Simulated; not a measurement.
**LiLaO2 (P2_1/c): V_La, q = −3**

One charge state (−3) of a vacancy in LiLaO2 (P2_1/c), run in a cell of 64 host atoms with 1 La taken out.

Method: plane-wave PAW DFT, PBEsol and r2SCAN; relaxation and single points of a defect supercell at fixed charge in a uniform background.

**1. Set-up**

The cell holds 63 atoms: 16 Li, 15 La and 32 O. Cell: a = 10.981 Å, b = 9.563 Å, c = 10.981 Å, α = 111.2°, β = 111.8°, γ = 111.1°. It derives from LiLaO2 (space group P2_1/c). Nearest the centre at fractional (0.313, 0.498, 0.614): O60 at 2.41 Å, O48 at 2.45 Å, O45 at 2.46 Å, O33 at 2.48 Å, O56 at 2.50 Å, O39 at 2.53 Å, O40 at 2.54 Å, Li7 at 2.75 Å. The cell carries charge −3.

Known beforehand: the electronic dielectric constant, (4.50, 4.58, 4.51), and the static one, principal values (19.87, 20.07, 24.42), from a response run on this crystal (DFPT, PBEsol) at that run's own cell.

The cell's shortest repeat is 9.6 Å.

**2. Geometry, PBEsol**

Each atom starts 0.05 Å or so off its site in a random direction. Forces are taken at one point at (¼, ¼, ¼). The cell holds 3 electrons more than the neutral one, with a uniform background that keeps it neutral on the whole.

Contents of qm3.relax/input.yaml:

```yaml
crystal:
  lattice:
    - [-7.10172383, 6.15869257, 5.67639954]
    - [4.55785073, -6.15869257, 5.72242795]
    - [7.10172383, 6.15869257, -5.67639954]
  atoms:
    - { symbol: Li, position: [0.33570452, 0.3238903, 0.34722589] }
    - { symbol: Li, position: [0.33570452, 0.8238903, 0.84722589] }
    - { symbol: Li, position: [0.83570452, 0.3238903, 0.84722589] }
    - { symbol: Li, position: [0.83570452, 0.8238903, 0.34722589] }
    - { symbol: Li, position: [0.02333559, 0.4261097, 0.26181421] }
    - { symbol: Li, position: [0.02333559, 0.9261097, 0.76181421] }
    - { symbol: Li, position: [0.52333559, 0.4261097, 0.76181421] }
    - { symbol: Li, position: [0.52333559, 0.9261097, 0.26181421] }
    - { symbol: Li, position: [0.16429548, 0.1761097, 0.65277411] }
    - { symbol: Li, position: [0.16429548, 0.6761097, 0.15277411] }
    - { symbol: Li, position: [0.66429548, 0.1761097, 0.15277411] }
    - { symbol: Li, position: [0.66429548, 0.6761097, 0.65277411] }
    - { symbol: Li, position: [0.47666441, 0.0738903, 0.73818579] }
    - { symbol: Li, position: [0.47666441, 0.5738903, 0.23818579] }
    - { symbol: Li, position: [0.97666441, 0.0738903, 0.23818579] }
    - { symbol: Li, position: [0.97666441, 0.5738903, 0.73818579] }
    - { symbol: La, position: [0.31346854, 0.49787746, 0.61403179] }
    - { symbol: La, position: [0.31346854, 0.99787746, 0.11403179] }
    - { symbol: La, position: [0.81346854, 0.49787746, 0.11403179] }
    - { symbol: La, position: [0.81346854, 0.99787746, 0.61403179] }
    - { symbol: La, position: [0.11615433, 0.25212254, 0.06559107] }
    - { symbol: La, position: [0.11615433, 0.75212254, 0.56559107] }
    - { symbol: La, position: [0.61615433, 0.25212254, 0.56559107] }
    - { symbol: La, position: [0.61615433, 0.75212254, 0.06559107] }
    - { symbol: La, position: [0.18653146, 0.00212254, 0.38596821] }
    - { symbol: La, position: [0.18653146, 0.50212254, 0.88596821] }
    - { symbol: La, position: [0.68653146, 0.00212254, 0.88596821] }
    - { symbol: La, position: [0.68653146, 0.50212254, 0.38596821] }
    - { symbol: La, position: [0.38384567, 0.24787746, 0.93440893] }
    - { symbol: La, position: [0.38384567, 0.74787746, 0.43440893] }
    - { symbol: La, position: [0.88384567, 0.24787746, 0.43440893] }
    - { symbol: La, position: [0.88384567, 0.74787746, 0.93440893] }
    - { symbol: O, position: [0.12729314, 0.05250471, 0.16469353] }
    - { symbol: O, position: [0.12729314, 0.55250471, 0.66469353] }
    - { symbol: O, position: [0.62729314, 0.05250471, 0.66469353] }
    - { symbol: O, position: [0.62729314, 0.55250471, 0.16469353] }
    - { symbol: O, position: [0.11218881, 0.19749529, 0.82478842] }
    - { symbol: O, position: [0.11218881, 0.69749529, 0.32478842] }
    - { symbol: O, position: [0.61218881, 0.19749529, 0.32478842] }
    - { symbol: O, position: [0.61218881, 0.69749529, 0.82478842] }
    - { symbol: O, position: [0.37270686, 0.44749529, 0.83530647] }
    - { symbol: O, position: [0.37270686, 0.94749529, 0.33530647] }
    - { symbol: O, position: [0.87270686, 0.44749529, 0.33530647] }
    - { symbol: O, position: [0.87270686, 0.94749529, 0.83530647] }
    - { symbol: O, position: [0.38781119, 0.30250471, 0.17521158] }
    - { symbol: O, position: [0.38781119, 0.80250471, 0.67521158] }
    - { symbol: O, position: [0.88781119, 0.30250471, 0.67521158] }
    - { symbol: O, position: [0.88781119, 0.80250471, 0.17521158] }
    - { symbol: O, position: [0.08328271, 0.18499896, 0.47130777] }
    - { symbol: O, position: [0.08328271, 0.68499896, 0.97130777] }
    - { symbol: O, position: [0.58328271, 0.18499896, 0.97130777] }
    - { symbol: O, position: [0.58328271, 0.68499896, 0.47130777] }
    - { symbol: O, position: [0.28630881, 0.06500104, 0.64828375] }
    - { symbol: O, position: [0.28630881, 0.56500104, 0.14828375] }
    - { symbol: O, position: [0.78630881, 0.06500104, 0.14828375] }
    - { symbol: O, position: [0.78630881, 0.56500104, 0.64828375] }
    - { symbol: O, position: [0.41671729, 0.31500104, 0.52869223] }
    - { symbol: O, position: [0.41671729, 0.81500104, 0.02869223] }
    - { symbol: O, position: [0.91671729, 0.31500104, 0.02869223] }
    - { symbol: O, position: [0.91671729, 0.81500104, 0.52869223] }
    - { symbol: O, position: [0.21369119, 0.43499896, 0.35171625] }
    - { symbol: O, position: [0.21369119, 0.93499896, 0.85171625] }
    - { symbol: O, position: [0.71369119, 0.43499896, 0.85171625] }
    - { symbol: O, position: [0.71369119, 0.93499896, 0.35171625] }
  supercell: [1, 1, 1]
  defects: [{ vacancy: 16 }]
total_charge: -3
basis:
  ecutwfc: 420
  xc_grid: 2
hamiltonian:
  xc: pbesol
kpoints:
  mp_grid: { grid: [1, 1, 1], shift: [0.25, 0.25, 0.25] }
scf:
  occupations: { method: fixed }
  max_iter: 80
output:
  forces: true
  charged_corrections:
    epsilon: [4.5, 4.58, 4.51]
    static_epsilon: [[20.94, 0.0, 1.74], [0.0, 19.87, 0.0], [1.74, 0.0, 23.55]]
relax:
  f_tol: 0.02
  max_steps: 80
  random_displacement: { amplitude: 0.05, seed: 2570 }
checkpoint:
  write: "../qm3.relax.run"
  compress: false
  write_wavefunctions: true
  write_every: 100000
```

Command:

```sh
$ dft run input.yaml --threads 4 --pin off --max-ram 14131MiB --backend cpu --events-out ev --progress --plain --runs-dir out
```

Numbers of over 12 decimals in the logs are rounded to 6 here.

Output:

```text
[... repeated set-up lines and file paths are left out, and long positions are rounded to six places ...]
Engine: dft, aarch64-unknown-linux-gnu
Pseudopotentials: kind: paw
Pseudopotential: Li, paw, valence charge 3, recommended cutoff 420 eV (normal), Li.paw
Pseudopotential: La, paw, valence charge 11, recommended cutoff 420 eV (normal), La.paw
Pseudopotential: O, paw, valence charge 6, recommended cutoff 420 eV (normal), O.paw
Functional definition: PBEsol
  exchange = pbesol_x
  correlation = pbesol_c
Crystal: 63 atoms, lattice volume = 819.245 Å³
Basis set: ecut = 420 eV, 16015 PW (Γ), exchange–correlation on 150×128×150 points (8 copies of the dense FFT grid, shifted against one another)
Bands: 267, of which v1, the nominal top of the filled ones, is band 204 counted from 1 (203 counted from 0)
Symmetry: 1 space group operations
k-points: 1
Non-local potential: Li, projectors of the file, l = 0: 3, l = 1: 2, l = 2: 1
Non-local potential: La, projectors of the file, l = 0: 3, l = 1: 2, l = 2: 2, l = 3: 3
Non-local potential: O, projectors of the file, l = 0: 2, l = 1: 2, l = 2: 1
PAW form: soft (Blöchl's): semilocal exchange-correlation on the pseudo side does not see the compensation charge
PAW frozen core: La, regenerated for the run's functional, and the local potential with it (the file was generated under x = pbe(κ = 0.804, μ = 0.219515), c = pbe(β = 0.066725))
PAW frozen core: O, regenerated for the run's functional, and the local potential with it (the file was generated under x = pbe(κ = 0.804, μ = 0.219515), c = pbe(β = 0.066725))
PAW one-centre angular grid: Li, 110 points (default); XC on 64 Gauss nodes
PAW one-centre angular grid: La, 590 points (default); XC on 64 Gauss nodes
PAW one-centre angular grid: O, 110 points (default); XC on 64 Gauss nodes
Initial density: superposition of atomic densities (neutral atoms scaled as one to the charged cell's electrons: chi_scale 0, normalization atom), corrected by the library's trained network
Initial wavefunctions: pseudopotential atomic-orbital guess
Functional: x = pbesol(κ = 0.804, μ = 0.123457), c = pbesol(β = 0.046)
SCF iter   1: F=—  HF=-113677.261762 eV  |F-HF|=—  |Δ(HF+E_count)|=         —  Δρ=2.81e-2  dr2=5.87e0  ethr=1.77e-3  ⟨swp⟩=5.0  Hψ=798  notcnv=0  defer=60
preconditioner: auto → Resta (q_TF=auto, 2.429 Å⁻¹)  ε∞=5.1  [insulator: Δε(μ)=3.075 eV  Ē_g=11.929 eV  n_scr=194 (ndim 8)  ℏωp=24.1 eV  f_vac=0.013  ε∞_Penn≈5.1]
SCF iter   2: F=—  HF=-113676.008701 eV  |F-HF|=—  |Δ(HF+E_count)|=    1.25e0  Δρ=9.30e-3  dr2=6.79e-1  ethr=1.44e-3  ⟨swp⟩=3.0  Hψ=455  notcnv=0  defer=59
SCF iter   3: F=—  HF=-113675.878801 eV  |F-HF|=—  |Δ(HF+E_count)|=   1.30e-1  Δρ=3.33e-3  dr2=1.46e-1  ethr=1.67e-4  ⟨swp⟩=3.0  Hψ=314  notcnv=0  defer=61
SCF iter   4: F=—  HF=-113675.845654 eV  |F-HF|=—  |Δ(HF+E_count)|=   3.31e-2  Δρ=9.87e-4  dr2=1.43e-2  ethr=3.57e-5  ⟨swp⟩=3.0  Hψ=390  notcnv=0  defer=61
SCF iter   5: F=—  HF=-113675.845842 eV  |F-HF|=—  |Δ(HF+E_count)|=   1.88e-4  Δρ=1.09e-3  dr2=9.34e-3  ethr=3.50e-6  ⟨swp⟩=3.0  Hψ=362  notcnv=0  defer=61
SCF iter   6: F=—  HF=-113675.844572 eV  |F-HF|=—  |Δ(HF+E_count)|=   1.27e-3  Δρ=1.49e-4  dr2=2.45e-4  ethr=2.29e-6  ⟨swp⟩=2.0  Hψ=425  notcnv=0  defer=61
SCF iter   7: F=—  HF=-113675.844801 eV  |F-HF|=—  |Δ(HF+E_count)|=   2.30e-4  Δρ=1.62e-4  dr2=2.09e-4  ethr=6.00e-8  ⟨swp⟩=3.0  Hψ=389  notcnv=0  defer=61
SCF iter   8: F=—  HF=-113675.844804 eV  |F-HF|=—  |Δ(HF+E_count)|=   2.73e-6  Δρ=4.29e-5  dr2=1.89e-5  ethr=5.12e-8  ⟨swp⟩=2.0  Hψ=383  notcnv=0  defer=61
SCF iter   9: F=-113675.844824 eV  HF=-113675.844818 eV  |F-HF|=6.50e-6  |Δ(HF+E_count)|=   1.37e-5  Δρ=1.52e-5  dr2=3.42e-6  ethr=2.45e-9  ⟨swp⟩=5.0  Hψ=777  notcnv=0
SCF 1 converged in 9 iterations: F = -113675.844824 eV  dr2 = 3.42e-6
  greatest PAW one-centre occupation: 1.000 electrons in one spin orbital (limit 2), on the Li atom at site 7 (counted from 0), in its partial waves of l = 0
relax step   1: F+E_penalty+E_count = -113675.84482402 eV  Δ(F+E_penalty+E_count) = +0.000e0 eV  max|allowed force component| = 2.516e0 eV/Å  Δτ_max = 0.0000 Å  (9 SCF iters, dr2 threshold 1.00e-5 eV, accepted)
[... the SCF cycles and remarks between the steps are left out from here to the last step ...]
relax step   2: F+E_penalty+E_count = -113678.78316614 eV  Δ(F+E_penalty+E_count) = -2.938e0 eV  max|allowed force component| = 1.261e0 eV/Å  Δτ_max = 0.1990 Å  (8 SCF iters, dr2 threshold 1.00e-4 eV, accepted)
relax step   3: F+E_penalty+E_count = -113679.58445066 eV  Δ(F+E_penalty+E_count) = -8.013e-1 eV  max|allowed force component| = 3.601e-1 eV/Å  Δτ_max = 0.2000 Å  (6 SCF iters, dr2 threshold 9.93e-5 eV, accepted)
relax step   4: F+E_penalty+E_count = -113679.79403632 eV  Δ(F+E_penalty+E_count) = -2.096e-1 eV  max|allowed force component| = 2.687e-1 eV/Å  Δτ_max = 0.2000 Å  (7 SCF iters, dr2 threshold 1.06e-5 eV, accepted)
relax step   5: F+E_penalty+E_count = -113679.90174166 eV  Δ(F+E_penalty+E_count) = -1.077e-1 eV  max|allowed force component| = 1.118e-1 eV/Å  Δτ_max = 0.2000 Å  (7 SCF iters, dr2 threshold 5.89e-6 eV, accepted)
relax step   6: F+E_penalty+E_count = -113679.94483710 eV  Δ(F+E_penalty+E_count) = -4.310e-2 eV  max|allowed force component| = 8.836e-2 eV/Å  Δτ_max = 0.2000 Å  (7 SCF iters, dr2 threshold 2.16e-6 eV, accepted)
relax step   7: F+E_penalty+E_count = -113679.95947024 eV  Δ(F+E_penalty+E_count) = -1.463e-2 eV  max|allowed force component| = 1.154e-1 eV/Å  Δτ_max = 0.2000 Å  (7 SCF iters, dr2 threshold 1.35e-6 eV, accepted)
relax step   8: F+E_penalty+E_count = -113679.96355683 eV  Δ(F+E_penalty+E_count) = -4.087e-3 eV  max|allowed force component| = 7.268e-2 eV/Å  Δτ_max = 0.0598 Å  (5 SCF iters, dr2 threshold 8.32e-6 eV, accepted)
relax step   9: F+E_penalty+E_count = -113679.96574206 eV  Δ(F+E_penalty+E_count) = -2.185e-3 eV  max|allowed force component| = 1.967e-2 eV/Å  Δτ_max = 0.0107 Å  (5 SCF iters, dr2 threshold 2.10e-6 eV, accepted)
iter 1 solved again at ethr=1.45e-10 eV; its pass at ethr=3.10e-3 eV (dr2=5.90e-7 eV) is discarded
SCF iter   1: F=—  HF=-113679.965674 eV  |F-HF|=—  |Δ(HF+E_count)|=         —  Δρ=7.35e-6  dr2=5.91e-7  ethr=1.45e-10  ⟨swp⟩=1.0  Hψ=608  notcnv=0  defer=57
SCF iter   2: F=—  HF=-113679.965742 eV  |F-HF|=—  |Δ(HF+E_count)|=   6.80e-5  Δρ=4.09e-6  dr2=2.51e-7  ethr=1.45e-10  ⟨swp⟩=2.0  Hψ=415  notcnv=0  defer=57
SCF iter   3: F=—  HF=-113679.965742 eV  |F-HF|=—  |Δ(HF+E_count)|=   6.78e-8  Δρ=2.69e-6  dr2=1.09e-7  ethr=6.16e-11  ⟨swp⟩=2.0  Hψ=290  notcnv=0  defer=57
SCF iter   4: F=-113679.965742 eV  HF=-113679.965742 eV  |F-HF|=1.06e-9  |Δ(HF+E_count)|=   4.60e-8  Δρ=7.04e-7  dr2=3.46e-9  ethr=2.45e-11  ⟨swp⟩=4.0  Hψ=721  notcnv=0
SCF 10 converged in 4 iterations: F = -113679.965742 eV  dr2 = 3.46e-9
relax step  10: F+E_penalty+E_count = -113679.96574224 eV  Δ(F+E_penalty+E_count) = -1.854e-7 eV  max|allowed force component| = 1.978e-2 eV/Å  Δτ_max = 0.0000 Å  (4 SCF iters, accepted)
NSCF: frozen V_eff on 1 k-points
the band table was solved once a step of the walk had ended and its energy, with any forces and stress, was formed, with the checks that follow a solve (1379 applications of the Hamiltonian). They found nothing against the state; [...]
SCF converged after 4 iterations
Free energy (F): -113679.965742 eV
Harris-Foulkes:  -113679.965742 eV  (|F-HF|=1.06e-9)
Internal energy: -113679.965742 eV  (E = F + TS)
E sigma→0 (E₀):  -113679.965742 eV
Fermi energy:    8.007287 eV
--- Per-component energies (eV) ---
  E_band       = -1442.567965
  E_kinetic    = 8921.346632
  E_local      = -17004.556758  (includes V_loc(G=0)·N_el)
  E_nonlocal   = 2497.109424
  E_hartree    = 5988.009388
  E_xc         = -4646.064372
  E_vxc        = -5512.065528  (∫ρ·V_xc dr)
  E_paw        = -85133.107263  (= ΣΔE_a)
  E_vpaw       = -2320.496571  (= ΣTr[D̂ρ^β])
  E_aug_tail   = 0.077627  (compensation charges beyond the density's cutoff)
  E_ewald      = -24306.452276
  E_core_change = 3.671855  (= ΣΔE_core)
  E_smearing   = -0.000000  (= −TS)
  E_closure    = -0.000000  (closes the sum)
  E_deformation_potential = -59.326190  (in the stress; not in F)
  Σ components = -113679.965742   (vs F -113679.965742, Δ=0.00e0)
--- Forces (eV/Å), atoms counted from 1 ---
  atom   1  Li    -0.00145029     0.00026960     0.00326524
  atom   2  Li     0.00217432     0.00360354    -0.00378947
  [... 4 atoms left out ...]
  atom   7  Li     0.00250525     0.00108886    -0.00183199
  [... 25 atoms left out ...]
  atom  33  O      0.00253586    -0.00745017     0.00505219
  [... 5 atoms left out ...]
  atom  39  O     -0.00867727    -0.00518703     0.00980557
  atom  40  O      0.00083376     0.00771466    -0.00352527
  [... 4 atoms left out ...]
  atom  45  O     -0.00607147     0.00358364     0.00526122
  [... 2 atoms left out ...]
  atom  48  O     -0.01246715     0.00401860     0.00004362
  [... 7 atoms left out ...]
  atom  56  O     -0.00174142    -0.00221093     0.00478457
  [... 3 atoms left out ...]
  atom  60  O      0.00270510     0.00315159    -0.00076133
  [... 3 atoms left out ...]
  max |Σ_I F_I| component: 1.47e-5 eV/Å
--- Charged-cell corrections in eV (Makov–Payne, q = -3.000 e, ε = [[20.940, 0.000, 1.740], [0.000, 19.870, 0.000], [1.740, 0.000, 23.550]]) ---
  F (periodic)     = -113679.965742  (uncorrected; the corrections below are reported, never added to it)
  E_corr1          = +0.930133  (monopole, q²α_M/2ε̄L, of the cell on which ε is isotropic)
  F Makov-Payne    = -113679.035609  (F + E_corr1; no measured alignment; for a localised charge, not one spread in a band: unchecked)
  no potential alignment in this run, which stands beside a crystal: run the host's input off dft write-host-input, and read the two finished runs by dft place-levels (neither reads a slab, a wire or a sheet, whose cell leaves a vacuum)
--- Band table (eV) ---
  k-point 0: bands = ["-34.8552", "-34.7627", "-34.7209", "-34.6716", [... 259 left out ...] "13.4605", "13.4728", "13.4768", "13.4908"]
--- Relaxed structure (10 steps of the walk, 10 accepted, 0 SCFs on fresh bases) ---
  F+E_penalty+E_count = -113679.96574224 eV   max|allowed force component| = 1.978e-2 eV/Å
  atoms:
    - { symbol: Li, position: [0.313949, 0.326880, 0.367186] }
    - { symbol: Li, position: [0.332064, 0.795430, 0.831319] }
    [... 4 atoms left out ...]
    - { symbol: Li, position: [0.450202, 0.461717, 0.712088] }
    [... 25 atoms left out ...]
    - { symbol: O, position: [0.110933, 0.559874, 0.670425] }
    [... 5 atoms left out ...]
    - { symbol: O, position: [0.630460, 0.710419, 0.839422] }
    - { symbol: O, position: [0.376093, 0.450706, 0.847691] }
    [... 4 atoms left out ...]
    - { symbol: O, position: [0.387994, 0.822308, 0.679830] }
    [... 2 atoms left out ...]
    - { symbol: O, position: [0.050014, 0.134103, 0.457867] }
    [... 7 atoms left out ...]
    - { symbol: O, position: [0.418719, 0.301831, 0.522119] }
    [... 3 atoms left out ...]
    - { symbol: O, position: [0.200330, 0.428094, 0.329565] }
    [... 3 atoms left out ...]
```

Elapsed: 97 s, on 4 threads of Arm Neoverse V1, shared host; peak memory 1.5 GiB; 6.1 min of CPU time.

Relaxation path:

```
step  energy less that of the first step (eV)  largest force component (eV/Å)
   1                                   0.0000                          2.5161
   2                                  -2.9383                          1.2606
   3                                  -3.7396                          0.3601
   4                                  -3.9492                          0.2687
   5                                  -4.0569                          0.1118
   6                                  -4.1000                          0.0884
   7                                  -4.1146                          0.1154
   8                                  -4.1187                          0.0727
   9                                  -4.1209                          0.0197
  10                                  -4.1209                          0.0198
```

The atoms that moved most (Å, from the sites as typed, ahead of the random displacement):

```
atom      dx      dy      dz  length
 Li7   0.329  -0.975   0.071   1.031
 Li4   0.128   0.065   0.416   0.440
 O48  -0.091   0.027  -0.404   0.415
 Li1   0.310  -0.028  -0.220   0.381
 Li2  -0.217   0.056  -0.093   0.242
 O33   0.191  -0.110  -0.083   0.235
 O62  -0.089   0.174   0.127   0.233
 O60  -0.094  -0.175   0.010   0.199
```

The largest force component ends at 0.0198 eV/Å, within the tolerance of 0.02 eV/Å. The energy fell by 4.12 eV, counted from the randomly displaced start.

The atoms nearest to the centre after the run:

```
atom  distance (Å)
 Li7         1.726
 O60         2.600
 Li1         2.613
 O56         2.631
 O45         2.632
 O40         2.648
 O39         2.691
 O33         2.718
```

(Part 1 of 2 ends here.)

[Logs are printed without paths, hosts, clocks, repeated set-up lines and the standing remarks that a program may print on its own settings, such as how far it seeks lower states.]

[Hosts, paths, dates, database ids (printed as entryN), source tags and the programs' standing remarks are cut or masked in the printed files.]

[A defect's name tells the site on which it was built; relaxed atoms can leave that site.]

[For some hosts the program warned that the k-mesh of the response run may be too coarse for force constants and the static dielectric constant; such warnings are not shown here.]
